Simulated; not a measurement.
# The substitutional impurity S_F in K2TiF6 (P-3m1) at charge −1, part 2 of 2

How does the lattice of K2TiF6 (P-3m1) respond to S_F at charge −1, and which states lie at the filling edge? The model is a cell of 54 host atoms with 1 F taken out and 1 S put in.

Plane-wave PAW DFT, PBEsol; relaxation and single points of a defect supercell at fixed charge in a uniform background.

So far: Set-up; Relaxation, PBEsol.

## 3. Single point on the relaxed structure

Level of this step: plane-wave PAW DFT, PBEsol; single point of a charged defect supercell on the structure relaxed with PBEsol.

The relaxed structure is kept and the sampling changed to a 2×2×2 shifted mesh. This run also reports how far each state near the gap is spread.

The sampling is now a 2×2×2 shifted mesh.

qm1.point/input.yaml

```yaml
crystal:
  checkpoint: "../qm1.relax.run"
  host: checkpoint
total_charge: -1
basis:
  ecutwfc: 420
  xc_grid: 2
hamiltonian:
  xc: pbesol
kpoints:
  mp_grid: { grid: [2, 2, 2], shift: [0.5, 0.5, 0.5] }
scf:
  occupations: { method: fermi_dirac, width: 0.01 }
  max_iter: 80
output:
  forces: true
  eigenvalues: true
  charged_corrections:
    epsilon: [2.35, 2.35, 2.3]
    static_epsilon: [9.46, 9.46, 10.69]
    defect_position: [0.666667, 0.491753, 0.38615]
  eigenstates: { localisation: true }
  populations: true
  band_densities: [{ bands: [v1, v1] }, { bands: [c1, c1] }]
  write_density: true
  write_potential: true
  volumetric_format: npy
  elf: true
checkpoint:
  read: "../qm1.relax.run"
  write: "../qm1.point.run"
  compress: false
  write_wavefunctions: false
  write_every: 100000
```

The run is started by

```console
> dft run input.yaml --threads 4 --pin off --max-ram 6594MiB --backend cpu --events-out ev --progress --plain --runs-dir out
```

Numbers of over 12 decimals in the logs are rounded to 6 here.

The program printed:

```text
[...]
crystal.checkpoint: the structure is that of <dir>, a `relax` run, at its step 7: its result, under pbesol at a charge of -1 e; 54 atoms read, 0 with a starting moment; crystal.structure_sha256 for this input is
[...]
Crystal: 54 atoms, lattice volume = 785.695 Å³
Basis set: ecut = 420 eV, 15427 PW (Γ), exchange–correlation on 144×144×128 points (8 copies of the dense FFT grid, shifted against one another)
Bands: 270, of which v1, the nominal top of the filled ones, is band 216 counted from 1 (215 counted from 0)
Symmetry: 1 space group operations
[...]
k-points: 4 of 8 (time reversal used)
[...]
Stability of the state it starts from, as read at its close in the unpolarized treatment: not read negative (Ritz values of 1 − χ₀K, real part plus size of imaginary part, from 1.0 to 1.2, by its mixing steps under no symmetry)
[...]
iter 1 solved again at ethr=2.71e-8 eV; its pass at ethr=3.10e-3 eV (dr2=1.17e-4 eV) is discarded
[...]
SCF iter   7: F=-62004.430220 eV  HF=-62004.430220 eV  |F-HF|=5.31e-10  |Δ(HF+E_count)|=   6.94e-9  Δρ=1.51e-6  dr2=1.71e-8  ethr=2.31e-11  ⟨swp⟩=7.5  Hψ=5472  notcnv=0
SCF 1 converged in 7 iterations: F = -62004.430220 eV  dr2 = 1.71e-8
[...]
SCF converged after 7 iterations
Free energy (F): -62004.430220 eV
[...]
Internal energy: -62004.430220 eV  (E = F + TS)
E sigma→0 (E₀):  -62004.430220 eV
Fermi energy:    5.725535 eV
[...]
--- Forces (eV/Å), atoms counted from 1 ---
  atom   1  K     -0.00212501    -0.00393234     0.00606493
  atom   2  K      0.00266342     0.00426050     0.00699423
  [... 9 atoms left out ...]
  atom  12  F      0.00993909     0.00629284    -0.00268731
  [... 2 atoms left out ...]
  atom  15  S      0.00796502    -0.00334802    -0.01604863
  [... 1 atom left out ...]
  atom  17  F     -0.00132720    -0.01040966    -0.00379208
  [... 3 atoms left out ...]
  atom  21  F     -0.00480719     0.00034664     0.00271593
  [... 1 atom left out ...]
  atom  23  F     -0.00237607     0.00426337     0.00251476
  [... 12 atoms left out ...]
  atom  36  Ti     0.00212113    -0.00199199     0.01212522
  [... 11 atoms left out ...]
  atom  48  F     -0.00093189    -0.00060820     0.00840119
  [... 1 atom left out ...]
  atom  50  F     -0.00224684     0.00046788     0.01197414
  [... 4 atoms left out ...]
  max |Σ_I F_I| component: 2.16e-5 eV/Å
[...]
F Makov-Payne    = n/a  (the rows are of the electrons' constant alone; dft place-levels tells what screens the charge)
[...]
--- Band table (eV) ---
[...]
[... further k-points left out ...]
--- Löwdin populations: 54 sites ---
  site symbol       q [e]
     0      K      8.1992
     1      K      8.1991
  [... 9 atoms left out ...]
    11      F      7.5536
  [... 2 atoms left out ...]
    14      S      6.6541
  [... 1 atom left out ...]
    16      F      7.5534
  [... 3 atoms left out ...]
    20      F      7.4893
  [... 1 atom left out ...]
    22      F      7.4892
  [... 12 atoms left out ...]
    35     Ti     10.6939
  [... 11 atoms left out ...]
    47      F      7.5390
  [... 1 atom left out ...]
    49      F      7.5388
  [... 4 atoms left out ...]
  spilling = 0.003188 (of n_electrons = 432.000000)
--- Band densities, each state counted as filled ---
  window                                       electrons  max residual (eV)  cut levels
  bands: [v1, v1]                               2.000000             1.8e-9           0
  bands: [c1, c1]                               2.000000             2.5e-5           0
```

It took 58 s on 4 threads of Arm Neoverse V2, shared host; peak memory 3.9 GiB; 3.8 min of CPU time.

The column dr2 measures how far the density is from self-consistency, as an energy; F and HF (Harris–Foulkes) agree once it is small.

Under PBEsol at a 2×2×2 shifted mesh the largest force component on this structure is 0.02 eV/Å.

From eigenstates.tsv, first k-point; energies on the run's zero. The participation number counts the atoms that a state is spread over, of 54; bands count from 0.

```tsv
spin	band	energy (eV)	occupation	participation	largest share on	share
both	210	2.146	2.00	4.8	F48	0.25
both	211	2.333	2.00	2.1	F54	0.67
both	212	2.409	2.00	1.9	F54	0.71
both	213	4.259	2.00	2.3	S15	0.63
both	214	4.751	2.00	2.1	S15	0.69
both	215	4.884	2.00	2.1	S15	0.68
both	216	6.567	0.00	3.4	Ti7	0.40
both	217	6.590	0.00	3.4	Ti8	0.44
both	218	6.596	0.00	3.4	Ti7	0.44
both	219	6.615	0.00	3.5	Ti8	0.38
both	220	6.654	0.00	3.5	Ti8	0.41
```

Under PBEsol at the first k-point of a 2×2×2 shifted mesh, the highest filled state is spread over 2 of 54 atoms, and the lowest empty one, 1.68 eV above it, is spread over 3 of 54 atoms.

Löwdin populations of the atoms near the centre, and their excess over far atoms of the same element, which can also hold differences between inequivalent host sites (the log counts sites from 0):

```tsv
atom	distance from the centre (Å)	electrons	excess
S15	0.31	6.654	-
Ti36	1.91	10.694	0.223
F12	2.79	7.554	0.054
F17	2.79	7.553	0.054
F50	2.88	7.539	0.039
F48	2.88	7.539	0.039
K2	2.96	8.199	0.018
K1	2.96	8.199	0.018
```

Smooth density of the highest filled band in the bc plane at fractional x = 0.667, through the centre, with atoms of K and Ti and S and F within 0.45 Å of it.

Ten even steps from '_' (0.00 Å⁻³) to '@' (0.55 Å⁻³), each cell a mean:
```
________________________________________________________
________________________________________________________
________________________________________________________
________________________________________________________
________________________________________________________
________________________________________________________
________________________________________________________
________________________________________________________
________________________________________________________
__________________..____________________________________
________________..::....____....________________________
________________..::....__..::--::..____________________
________________......____..++%%**--..__________________
____________________....____--@@%%==..__________________
____________________..::====..::==::____________________
____________________..::**@@**..________________________
______________________..==****::________________________
________________________..::::..________________________
________________________________________________________
________________________________________________________
________________________________________________________
________________________________________________________
________________________________________________________
________________________________________________________
```
Columns run along b (9.9 Å), rows up along c (9.3 Å). Atoms in or near the plane, at fractional coordinates: K at (0.01, 0.37), K at (0.69, 0.13), Ti at (0.33, 0.01), S at (0.52, 0.38), F at (0.18, 0.13), K at (0.00, 0.84), K at (0.67, 0.67), Ti at (0.34, 0.51), F at (0.49, 0.90), F at (0.16, 0.62).

Smooth density of the lowest empty band in the bc plane at fractional x = 0.667, through the centre, with atoms of K and Ti and S and F within 0.45 Å of it.

Values in units of 1e-2 Å⁻³, 13 rows by 16 columns, each cell a mean:
```
0.0 0.0 0.0 0.0 0.7 0.9 0.0 0.0 0.0 0.0 0.0 0.1 0.2 0.1 0.1 0.0
0.0 0.0 0.0 0.0 0.1 0.1 0.0 0.0 0.0 0.0 0.0 0.1 0.1 0.1 0.0 0.0
0.0 0.0 0.0 0.0 0.0 0.0 0.0 0.0 0.0 0.0 0.0 0.0 0.0 0.0 0.0 0.0
0.0 0.0 0.0 0.0 0.0 0.0 0.0 0.0 0.0 0.0 0.0 0.0 0.0 0.0 0.0 0.0
0.0 0.0 0.0 0.0 0.0 0.0 0.0 0.0 0.0 0.0 0.0 0.0 0.0 0.0 0.0 0.0
0.0 0.0 0.0 0.0 0.0 0.0 0.0 0.0 0.0 0.0 0.0 0.0 0.0 0.0 0.0 0.0
0.0 0.0 0.0 0.0 0.0 0.0 0.0 0.0 0.0 0.0 0.0 0.0 0.0 0.0 0.0 0.0
0.0 0.0 0.0 0.0 0.0 0.0 0.0 0.0 0.0 0.0 0.0 0.0 0.0 0.0 0.0 0.0
0.0 0.0 0.0 0.0 0.0 0.0 0.0 0.0 0.0 0.0 0.0 0.0 0.0 0.0 0.0 0.0
0.0 0.0 0.0 0.0 0.0 0.0 0.0 0.0 0.0 0.0 0.0 0.0 0.0 0.0 0.0 0.0
0.0 0.0 0.0 0.0 0.0 0.0 0.0 0.0 0.0 0.0 0.0 0.0 0.0 0.0 0.0 0.0
0.0 0.0 0.0 0.0 0.0 0.5 0.3 0.0 0.0 0.0 0.0 0.0 0.0 0.1 0.1 0.1
0.0 0.0 0.0 0.0 0.2 1.3 0.4 0.0 0.0 0.0 0.0 0.0 0.1 0.1 0.1 0.1
```
Columns run along b (9.9 Å), rows up along c (9.3 Å). Atoms in or near the plane, at fractional coordinates: K at (0.01, 0.37), K at (0.69, 0.13), Ti at (0.33, 0.01), S at (0.52, 0.38), F at (0.18, 0.13), K at (0.00, 0.84), K at (0.67, 0.67), Ti at (0.34, 0.51), F at (0.49, 0.90), F at (0.16, 0.62).

Valence density in the bc plane at fractional x = 0.667, through the centre, with atoms of K and Ti and S and F within 0.45 Å of it. It is the smooth field of the valence electrons, not physical close to the nuclei.

Ten steps, logarithmic in the rise over the least value, from '_' (0 e/Å³) to '@' (11 e/Å³), each cell a mean:
```
::..______..::++%%@@%%++==++++--..__________________....
++==::..__....::==++====**%%%%**--________________..--==
##**==::__..........::==##@@@@##--________________::++##
####++::______..____..::++####++::________________--**##
##**==::______________..::----::..........________::++##
++==--..________________________..--====--..______..--==
::....::--::..________________..--++####++--..______....
__..--++##**==..____....______..==**####**==..__________
__..==##@@%%**::..........____..==**####**==..__________
__..==##@@%%++--==++++--..____..::==****==::____________
__..::++**++==++##%%%%++::........::--::::______________
......::::::::++%%@@@@##------::::....________________..
==--::........==##%%%%**========--::..______________::--
##**==::____..::==++++====++======--..____________..==**
####**--..__........::--==++----==--::____________::++##
####++--____________..::==========--..____________::++##
**++==::______________..::======--::..____________..--++
----........____________..::::::::........__________..::
____..::--==--..____________......::======::..__________
____..==##%%**--..______________::==**##**++::__________
____::**@@@@%%++::......________::++######**--__________
____::++%%%%##====++==::..______::++######++--__________
____..::==++==++##%%##++....____..--++**++--..__________
________..::::**%%@@%%**--::::..__..::::::..____________
```
Columns run along b (9.9 Å), rows up along c (9.3 Å). Atoms in or near the plane, at fractional coordinates: K at (0.01, 0.37), K at (0.69, 0.13), Ti at (0.33, 0.01), S at (0.52, 0.38), F at (0.18, 0.13), K at (0.00, 0.84), K at (0.67, 0.67), Ti at (0.34, 0.51), F at (0.49, 0.90), F at (0.16, 0.62).

## 4. Outcome

- charge: −1
- total moment: none, the run has no spin polarisation
- energy gained in the first finished relaxation of this state as set up: 3.88 eV, from the randomly displaced start
- largest displacement from the ideal sites: 0.32 Å
- neighbours of S15: Ti 2.18, K 2.92, K 2.96, K 2.96, K 2.98, F 3.01, F 3.01, F 3.02, F 3.02, F 3.06, F 3.06 Å
- move of S15 off its site: 0.30 Å
- highest filled state at the first k-point: spread over 2 of 54 atoms
- lowest empty state at the first k-point: 1.68 eV above it, spread over 3 of 54 atoms

In words: At charge −1 the cell relaxes by 3.88 eV from its start (a figure that depends in part on that start) in its first finished relaxation; after the last one (PBEsol) atoms stand up to 0.32 Å from the ideal sites; at the first k-point the highest filled state is spread over 2 of 54 atoms and the lowest empty one lies 1.68 eV above it. The energy fell by 3.884 eV from the randomly displaced start; against the sites as typed, F50 ends farthest off, by 0.32 Å, once the mean shift is taken out. Keep in mind: PBEsol makes the gap too small and tends to spread out bound carriers.

[Logs are printed without paths, hosts, clocks, repeated set-up lines and the standing remarks that a program may print on its own settings, such as how far it seeks lower states.]

[Hosts, paths, dates, database ids (printed as entryN), source tags and the programs' standing remarks are cut or masked in the printed files.]

[A defect's name tells the site on which it was built; relaxed atoms can leave that site.]

[For some hosts the program warned that the k-mesh of the response run may be too coarse for force constants and the static dielectric constant; such warnings are not shown here.]
